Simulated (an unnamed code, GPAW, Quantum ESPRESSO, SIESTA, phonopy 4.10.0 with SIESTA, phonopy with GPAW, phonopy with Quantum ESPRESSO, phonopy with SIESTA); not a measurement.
Consider WC (Qusongite), space group P-6m2.

Symmetry: P-6m2, No. 187, hexagonal system. The conventional cell has a = 2.884 Å, b = 2.884 Å, c = 2.812 Å, α = 90.00°, β = 90.00°, γ = 120.00°. W has 6 C at 2.18 Å nearest. Nearest to C lie 6 W at 2.18 Å. Farther neighbours are not listed.

```xyz
2
Lattice="2.8843 0.0000 0.0000 -1.4422 2.4979 0.0000 0.0000 0.0000 2.8120" Properties=species:S:1:pos:R:3 pbc="T T T"
W     0.0000    0.0000    0.0000
C     1.4422    0.8326    1.4060
```

Method: DFT LDA, numerical atomic orbitals (TZP), PseudoDojo norm-conserving pseudopotentials converted to PSML (phonopy 4.10.0 with SIESTA 5.4.2). Settings: grid guard on, TZP basis, cutoff 800 Ry, orbital energy shift 0.002 Ry, smearing width 0.1 eV, 18×18×14 k-mesh, 1×1×1 supercell, displacement 0.02 Å, n displaced cells 2.

No LO-TO term; unit eigenvectors of the mass-weighted matrix.

**Question.** Give the vibrational modes at Γ at this level of theory.

2 atoms give 6 modes, of which three are translations at zero and 3 are optical. In the optical mode the centre of mass rests, so C takes the share M(W)/(M(C) + M(W)) = 94 % of the kinetic energy. The highest mode in this list at Γ lies at 649.8 cm⁻¹.

The modes at Γ (shares of kinetic energy by element, %):

| mode | frequency (cm⁻¹) | W % | C % |
| --- | --- | --- | --- |
| 1 | 0.0 | 94 | 6 |
| 2 | 0.0 | 94 | 6 |
| 3 | 0.0 | 94 | 6 |
| 4 | 613.5 | 6 | 94 |
| 5 | 649.8 | 6 | 94 |
| 6 | 649.8 | 6 | 94 |

Displacements in mode 4 (613.5 cm⁻¹), the largest set to 1:
```
W1   0.00  0.00 -0.07
C2   0.00  0.00  1.00
```

Displacements in mode 6 (649.8 cm⁻¹), the largest set to 1:
```
W1   0.00 -0.07  0.00
C2   0.00  1.00  0.00
```

Cost of the run (SIESTA, forces on displaced supercells, LDA, WC, 2 atoms, k-mesh 18×18×14, basis TZP, supercell 1×1×1): 3.1 min of wall time on 4 threads of Arm Neoverse V2, shared host.

[Host names and launcher messages were left out of these logs when they were recorded.]

[Logs are printed without paths, hosts, clocks, repeated set-up lines and the standing remarks that a program may print on its own settings, such as how far it seeks lower states.]

[Hosts, paths, dates, database ids (printed as entryN), source tags and the programs' standing remarks are cut or masked in the printed files.]

[This study's Quantum ESPRESSO runs used version 7.5.]
